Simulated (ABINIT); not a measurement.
# Completion of the band sum in GW: TlBr (Fm-3m)

Wanted: gap and time of TlBr (Fm-3m) with truncated and completed band sums.

Program: ABINIT 10.8.3. Level of theory: LDA and many-body steps on it, plane waves. Results are calculated unless marked as measured.

## 1. The starting structure

The structure is cubic, space group Fm-3m (No. 225). Conventional cell: a = 6.684 Å, b = 6.684 Å, c = 6.684 Å, α = 90.00°, β = 90.00°, γ = 90.00°. Nearest to Tl lie 6 Br at 3.34 Å. Nearest to Br lie 6 Tl at 3.34 Å. Farther neighbours and most contacts between anions are not listed.

The cell and positions are those that the Materials Project relaxed with its own functionals (PBE, PBE+U or r2SCAN), kept fixed. This is not the form that TlBr usually takes at ambient conditions. Spin-orbit coupling is left out unless a step names it.

## 2. Empty states on the mesh, 4×4×4 mesh, 121 bands

This step: ABINIT 10.8.3; DFT, LDA, plane waves, norm-conserving pseudopotentials.

The sums over transitions need many empty states on a uniform mesh; this step solves for them.

The input, run.abi:

```
acell 3*1.0 Angstrom
rprim 
  0.000000000000 3.342041763500 3.342041763500
  3.342041763500 -0.000000000000 3.342041763500
  3.342041763500 3.342041763500 0.000000000000
ntypat 2
znucl 81 35
natom 2
typat 1 2
xred 
  0.000000000000 0.000000000000 0.000000000000
  0.500000000000 0.500000000000 0.500000000000
pp_dirpath "pseudos"
pseudos "Tl.upf, Br.upf"
ecut 27
ngkpt 4 4 4
nshiftk 1
shiftk 0 0 0
kptopt 1
chksymbreak 0
irdden 1
istwfk *1
nband 121
prtvol 0
optdriver 6
gwr_task "HDIAGO"
paral_kgb 0
occopt 1
indata_prefix "in"
outdata_prefix "out"
tmpdata_prefix "tmp"
```

Launch:

```
> OMP_NUM_THREADS=1 mpirun -n 4 abinit run.abi > log
```

The program printed:

```text
.Version 10.8.3 of ABINIT. v10.8.2 released Aug 2026.

 Symmetries : space group Fm -3 m (#225); Bravais cF (face-center cubic)
[... echo of the input left out ...]
== DATASET  1 ==================================================================
-   mpi_nproc: 4, omp_nthreads: 1 (-1 if OMP is not activated)

--- !DatasetInfo
iteration_state: {dtset: 1, }
dimensions: {natom: 2, nkpt: 8, mband: 121, nsppol: 1, nspinor: 1, nspden: 1, mpw: 3389, }
cutoff_energies: {ecut:  27.0, pawecutdg:  -1.0, }
[...]
Direct band gap semiconductor
 Fundamental gap:     1.960 (eV)
   VBM:     0.887 (eV) at k: [ 5.0000E-01,  0.0000E+00,  0.0000E+00]
   CBM:     2.847 (eV) at k: [ 5.0000E-01,  0.0000E+00,  0.0000E+00]
 Direct gap:         1.960 (eV) at k: [ 5.0000E-01,  0.0000E+00,  0.0000E+00]

== END DATASET(S) ==============================================================
================================================================================

 -outvars: echo values of variables after computation  --------
           etotal      0.0000000000E+00
            nband         121
             nkpt           8
          spgroup         225
 [... the other variables as echoed above ...]

 Calculation completed.
```

It took 67 s on 4 MPI ranks of Arm Neoverse V1, shared host; peak memory 2.7 GiB.

Numbers from this step:

```
gap                                                           : 1.960 eV
k of the valence top                                          : 0.5, 0, 0
k of the conduction bottom                                    : 0.5, 0, 0
least direct gap                                              : 1.960 eV
k points computed                                             : 8
lowest point of the top converged band, above the valence top : 65.1444 eV
```

On this mesh the gap is 1.960 eV.

The density comes from a self-consistent run that is not shown.

## 3. Screening, 4×4×4 mesh, 113 bands, screening to 152.4 eV

The RPA dielectric matrix is built and inverted for each q.

This step: RPA screening on LDA, plane waves, norm-conserving pseudopotentials.

run.abi: that of step 2 with these lines changed.

```diff
@@ -20,10 +20,11 @@
 chksymbreak 0
-irdden 1
 istwfk *1
-nband 121
-prtvol 0
-optdriver 6
-gwr_task "HDIAGO"
-paral_kgb 0
 occopt 1
+irdwfk 1
+optdriver 3
+nband 113
+ecuteps 5.6
+inclvkb 2
+awtr 1
+symchi 1
 indata_prefix "in"
```

The program printed:

```text
.Version 10.8.3 of ABINIT. v10.8.2 released Aug 2026.

 Symmetries : space group Fm -3 m (#225); Bravais cF (face-center cubic)
[... echo of the input left out ...]
== DATASET  1 ==================================================================
-   mpi_nproc: 4, omp_nthreads: 1 (-1 if OMP is not activated)

--- !DatasetInfo
iteration_state: {dtset: 1, }
dimensions: {natom: 2, nkpt: 8, mband: 113, nsppol: 1, nspinor: 1, nspden: 1, mpw: 3389, }
cutoff_energies: {ecut:  27.0, pawecutdg:  -1.0, }
electrons: {nelect:   2.00000000E+01, charge:   0.00000000E+00, occopt:   1.00000000E+00, tsmear:   1.00000000E-02, }

 SCREENING: Calculation of the susceptibility and dielectric matrices

 Based on a program developped by R.W. Godby, V. Olevano, G. Onida, and L. Reining.
 Incorporated in ABINIT by V. Olevano, G.-M. Rignanese, and M. Torrent.
.Using double precision arithmetic ; gwpc =  8

[... cell and pseudopotentials left out ...]
--------------------------------------------------------------------------------

 ==== K-mesh for the wavefunctions ====
 Number of points in the irreducible wedge :     8
[... list of points left out ...]
 Together with 48 symmetry operations and time-reversal symmetry
 yields    64 points in the full Brillouin Zone.

 ==== Q-mesh for the screening function ====
 Number of points in the irreducible wedge :     8
[... list of points left out ...]
 Together with 48 symmetry operations and time-reversal symmetry
 yields    64 points in the full Brillouin Zone.

 setmesh: FFT mesh size selected  =    32x   32x   32
          total number of points  =        32768

 vcoul_init : cutoff-mode = AUXILIARY_FUNCTION
 q-points for optical limit:   1
     1)      0.000010    0.000020    0.000030

- screening: taking advantage of time-reversal symmetry
- Maximum band index for partially occupied states nbvw = 10
- Remaining bands to be divided among processors   nbcw = 103
- Number of bands treated by each node ~25

 Number of electrons calculated from density =   20.0000; Expected =   20.0000
 average of density, n =  0.039698
 r_s =    1.8185
 omega_plasma =   19.2194 [eV]

 calculating chi0 at frequencies [eV] :
  1    0.000000E+00    0.000000E+00
  2    0.000000E+00    1.921939E+01

--------------------------------------------------------------------------------
  q-point number  1        q = ( 0.000000, 0.000000, 0.000000) [r.l.u.]
--------------------------------------------------------------------------------
[... chi0 elements left out ...]
 For q-point:  0.000010 0.000020 0.000030
  dielectric constant =   5.1720
  dielectric constant without local fields =   6.2765

  Average fulfillment of the sum rule on Im[epsilon] for q-point    1 :     91.87  [%]
[... wings left out ...]
  q-point number  2        q = ( 0.250000, 0.000000, 0.000000) [r.l.u.]
--------------------------------------------------------------------------------
[... chi0 elements left out ...]
  Average fulfillment of the sum rule on Im[epsilon] for q-point    2 :    118.76  [%]

 [... 6 further q-points ...]
```

Run time: 38 s. Hardware: 4 MPI ranks; peak memory 1 GiB.

Numbers from this step:

```
ε∞ with local fields, on this mesh, along the program's q direction : 5.172
the same without local fields                                       : 6.277
plasma frequency                                                    : 19.22 eV
plane waves in the screening matrix                                 : 331
```

Local fields lower ε∞ by 18 %.

## 4. 113 bands

The self-energy is evaluated for the states that the input lists, and the levels follow from it, in one-shot runs by the linearised quasiparticle equation.

This step: G0W0 on LDA, plane waves, norm-conserving pseudopotentials.

run.abi: that of step 3 with these lines changed.

```diff
@@ -23,8 +23,17 @@
 irdwfk 1
-optdriver 3
+optdriver 4
 nband 113
+gwcalctyp 0
+ecutsigx 27
+symsigma 1
+nkptgw 2
+kptgw 
+  0.5000000000 0.0000000000 0.0000000000
+  0.0000000000 0.0000000000 0.0000000000
+bdgw 
+  8 13
+  8 13
 ecuteps 5.6
-inclvkb 2
-awtr 1
-symchi 1
+irdscr 1
+ppmodel 1
 indata_prefix "in"
```

The program printed:

```text
.Version 10.8.3 of ABINIT. v10.8.2 released Aug 2026.

 Symmetries : space group Fm -3 m (#225); Bravais cF (face-center cubic)
[... echo of the input left out ...]
== DATASET  1 ==================================================================
-   mpi_nproc: 4, omp_nthreads: 1 (-1 if OMP is not activated)

--- !DatasetInfo
iteration_state: {dtset: 1, }
dimensions: {natom: 2, nkpt: 8, mband: 113, nsppol: 1, nspinor: 1, nspden: 1, mpw: 3389, }
cutoff_energies: {ecut:  27.0, pawecutdg:  -1.0, }
electrons: {nelect:   2.00000000E+01, charge:   0.00000000E+00, occopt:   1.00000000E+00, tsmear:   1.00000000E-02, }

 SIGMA: Calculation of the GW corrections

 Based on a program developped by R.W. Godby, V. Olevano, G. Onida, and L. Reining.
 Incorporated in ABINIT by V. Olevano, G.-M. Rignanese, and M. Torrent.
.Using double precision arithmetic ; gwpc =  8

[... cell and pseudopotentials left out ...]
--------------------------------------------------------------------------------

 ==== K-mesh for the wavefunctions ====
 Number of points in the irreducible wedge :     8
[... list of points left out ...]
 Together with 48 symmetry operations and time-reversal symmetry
 yields    64 points in the full Brillouin Zone.

 ==== Q-mesh for screening function ====
 Number of points in the irreducible wedge :     8
[... list of points left out ...]
 Together with 48 symmetry operations and time-reversal symmetry
 yields    64 points in the full Brillouin Zone.

 vcoul_init : cutoff-mode = AUXILIARY_FUNCTION
 q-points for optical limit:   1
     1)      0.000010    0.000020    0.000030
 setmesh: FFT mesh size selected  =    45x   45x   45
          total number of points  =        91125

 Number of electrons calculated from density =   20.0000; Expected =   20.0000
 average of density, n =  0.039698
 r_s =    1.8185
 omega_plasma =   19.2194 [eV]

 === KS Band Gaps ===
  >>>> For spin  1
   Minimum direct gap =   1.9599 [eV], located at k-point      :   0.5000  0.0000  0.0000
   Fundamental gap    =   1.9599 [eV], Top of valence bands at :   0.5000  0.0000  0.0000
                                       Bottom of conduction at :   0.5000  0.0000  0.0000
 SIGMA fundamental parameters:
 PLASMON POLE MODEL  1
 number of plane-waves for SigmaX                 3383
 number of plane-waves for SigmaC and W            331
 number of plane-waves for wavefunctions          3383
 number of bands                                   113
 number of independent spin polarizations            1
 number of spinorial components                      1
 number of k-points in IBZ                           8
 number of q-points in IBZ                           8
 number of symmetry operations                      48
 number of k-points in BZ                           64
 number of q-points in BZ                           64
 number of frequencies for dSigma/dE                 9
 frequency step for dSigma/dE [eV]                0.25
 number of omega for Sigma on real axis              0
 max omega for Sigma on real axis  [eV]           0.00
 zcut for avoiding poles [eV]                     0.10

 EPSILON^-1 parameters (SCR file):
 dimension of the eps^-1 matrix on file            331
 dimension of the eps^-1 matrix used               331
 number of plane-waves for wavefunctions          3383
 number of bands                                   113
 number of q-points in IBZ                           8
 number of frequencies                               2
 number of real frequencies                          1
 number of imag frequencies                          1

 matrix elements of self-energy operator (all in [eV])

 Perturbative Calculation

--- !SelfEnergy_ee
iteration_state: {dtset: 1, }
kpoint     : [   0.500,    0.000,    0.000, ]
spin       : 1
KS_gap     :    1.960
QP_gap     :    3.320
Delta_QP_KS:    1.361
data: !SigmaeeData |
     Band     E0 <VxcDFT>   SigX SigC(E0)      Z dSigC/dE  Sig(E)    E-E0       E
        8  -0.517 -12.650 -16.233   2.488   0.776  -0.289 -13.500  -0.850  -1.367
        9  -0.517 -12.650 -16.233   2.488   0.776  -0.289 -13.500  -0.850  -1.367
       10   0.887 -13.283 -15.695   1.302   0.792  -0.263 -14.161  -0.878   0.009
       11   2.847  -8.207  -4.925  -2.696   0.824  -0.214  -7.724   0.482   3.329
       12   4.904  -9.237  -5.683  -2.815   0.817  -0.225  -8.634   0.603   5.507
       13   4.904  -9.237  -5.683  -2.815   0.817  -0.225  -8.634   0.603   5.507

--- !SelfEnergy_ee
iteration_state: {dtset: 1, }
kpoint     : [   0.000,    0.000,    0.000, ]
spin       : 1
KS_gap     :    7.607
QP_gap     :    9.211
Delta_QP_KS:    1.604
data: !SigmaeeData |
     Band     E0 <VxcDFT>   SigX SigC(E0)      Z dSigC/dE  Sig(E)    E-E0       E
[...]
11   6.931 -10.130  -6.056  -3.236   0.801  -0.248  -9.459   0.671   7.602
       12   6.931 -10.130  -6.056  -3.236   0.801  -0.248  -9.459   0.671   7.602
       13   6.931 -10.130  -6.056  -3.236   0.801  -0.248  -9.459   0.671   7.602

== END DATASET(S) ==============================================================
================================================================================

 -outvars: echo values of variables after computation  --------
           etotal      0.0000000000E+00
            nband         113
             nkpt           8
          spgroup         225
 [... the other variables as echoed above ...]

 Calculation completed.
```

The job ended after 22 s (4 MPI ranks; peak memory 1.1 GiB; 89 s of CPU time).

This step gave:

- G0W0 gap on the points computed: 3.320 eV
- starting gap on the mesh: 1.960 eV
- k of the valence top: 0.5, 0, 0
- k of the conduction bottom: 0.5, 0, 0
- Z at the valence top: 0.792
- Z at the conduction bottom: 0.824
- least direct G0W0 gap on the computed points: 3.320 eV

The gap on the mesh goes from 1.96 eV to 3.32 eV, a correction of +1.36 eV.

## 5. Screening, 4×4×4 mesh, 19 bands, screening to 152.4 eV

This step: RPA screening on LDA, plane waves, norm-conserving pseudopotentials.

run.abi: that of step 4 with these lines changed.

```diff
@@ -23,17 +23,8 @@
 irdwfk 1
-optdriver 4
-nband 113
-gwcalctyp 0
-ecutsigx 27
-symsigma 1
-nkptgw 2
-kptgw 
-  0.5000000000 0.0000000000 0.0000000000
-  0.0000000000 0.0000000000 0.0000000000
-bdgw 
-  8 13
-  8 13
+optdriver 3
+nband 19
 ecuteps 5.6
-irdscr 1
-ppmodel 1
+inclvkb 2
+awtr 1
+symchi 1
 indata_prefix "in"
```

The program printed:

```text
.Version 10.8.3 of ABINIT. v10.8.2 released Aug 2026.

 Symmetries : space group Fm -3 m (#225); Bravais cF (face-center cubic)
[... echo of the input left out ...]
== DATASET  1 ==================================================================
-   mpi_nproc: 4, omp_nthreads: 1 (-1 if OMP is not activated)

--- !DatasetInfo
iteration_state: {dtset: 1, }
dimensions: {natom: 2, nkpt: 8, mband: 19, nsppol: 1, nspinor: 1, nspden: 1, mpw: 3389, }
cutoff_energies: {ecut:  27.0, pawecutdg:  -1.0, }
electrons: {nelect:   2.00000000E+01, charge:   0.00000000E+00, occopt:   1.00000000E+00, tsmear:   1.00000000E-02, }

 SCREENING: Calculation of the susceptibility and dielectric matrices

 Based on a program developped by R.W. Godby, V. Olevano, G. Onida, and L. Reining.
 Incorporated in ABINIT by V. Olevano, G.-M. Rignanese, and M. Torrent.
.Using double precision arithmetic ; gwpc =  8

[... cell and pseudopotentials left out ...]
--------------------------------------------------------------------------------

 ==== K-mesh for the wavefunctions ====
 Number of points in the irreducible wedge :     8
[... list of points left out ...]
 Together with 48 symmetry operations and time-reversal symmetry
 yields    64 points in the full Brillouin Zone.

 ==== Q-mesh for the screening function ====
 Number of points in the irreducible wedge :     8
[... list of points left out ...]
 Together with 48 symmetry operations and time-reversal symmetry
 yields    64 points in the full Brillouin Zone.

 setmesh: FFT mesh size selected  =    32x   32x   32
          total number of points  =        32768

 vcoul_init : cutoff-mode = AUXILIARY_FUNCTION
 q-points for optical limit:   1
     1)      0.000010    0.000020    0.000030

- screening: taking advantage of time-reversal symmetry
- Maximum band index for partially occupied states nbvw = 10
- Remaining bands to be divided among processors   nbcw = 9
- Number of bands treated by each node ~2

 Number of electrons calculated from density =   20.0000; Expected =   20.0000
 average of density, n =  0.039698
 r_s =    1.8185
 omega_plasma =   19.2194 [eV]

 calculating chi0 at frequencies [eV] :
  1    0.000000E+00    0.000000E+00
  2    0.000000E+00    1.921939E+01

--------------------------------------------------------------------------------
  q-point number  1        q = ( 0.000000, 0.000000, 0.000000) [r.l.u.]
--------------------------------------------------------------------------------
[... chi0 elements left out ...]
 For q-point:  0.000010 0.000020 0.000030
  dielectric constant =   5.0971
  dielectric constant without local fields =   6.0295

  Average fulfillment of the sum rule on Im[epsilon] for q-point    1 :     16.27  [%]
[... wings left out ...]
  q-point number  2        q = ( 0.250000, 0.000000, 0.000000) [r.l.u.]
--------------------------------------------------------------------------------
[... chi0 elements left out ...]
  Average fulfillment of the sum rule on Im[epsilon] for q-point    2 :     43.39  [%]

 [... 6 further q-points ...]
```

It took 6.1 s on 4 MPI ranks; peak memory 0.59 GiB; 24 s of CPU time.

This step gave:

```
ε∞ with local fields, on this mesh, along the program's q direction : 5.097
the same without local fields                                       : 6.029
plasma frequency                                                    : 19.22 eV
plane waves in the screening matrix                                 : 331
```

[end of part 1 of 2]

[Paths, hosts, dates, memory and timing lines, banners, echoed tables and standing remarks are left out of the program output.]

[Logs are printed without paths, hosts, clocks, repeated set-up lines and the standing remarks that a program may print on its own settings, such as how far it seeks lower states.]

[Runs of the session that timed out or met a known fault of the program may be left out.]

[Hosts, paths, dates, database ids (printed as entryN), source tags and the programs' standing remarks are cut or masked in the printed files.]

[G0W0 gaps are taken among the corrected bands and points alone; a level outside them can change the order at an edge.]

[Where the unnamed code stands beside ABINIT at settings called matched, ABINIT's density can come from a denser mesh and the files from another edition; pairs whose starting gaps differed by over 0.03 eV were left out, so agreement reads better than it is.]
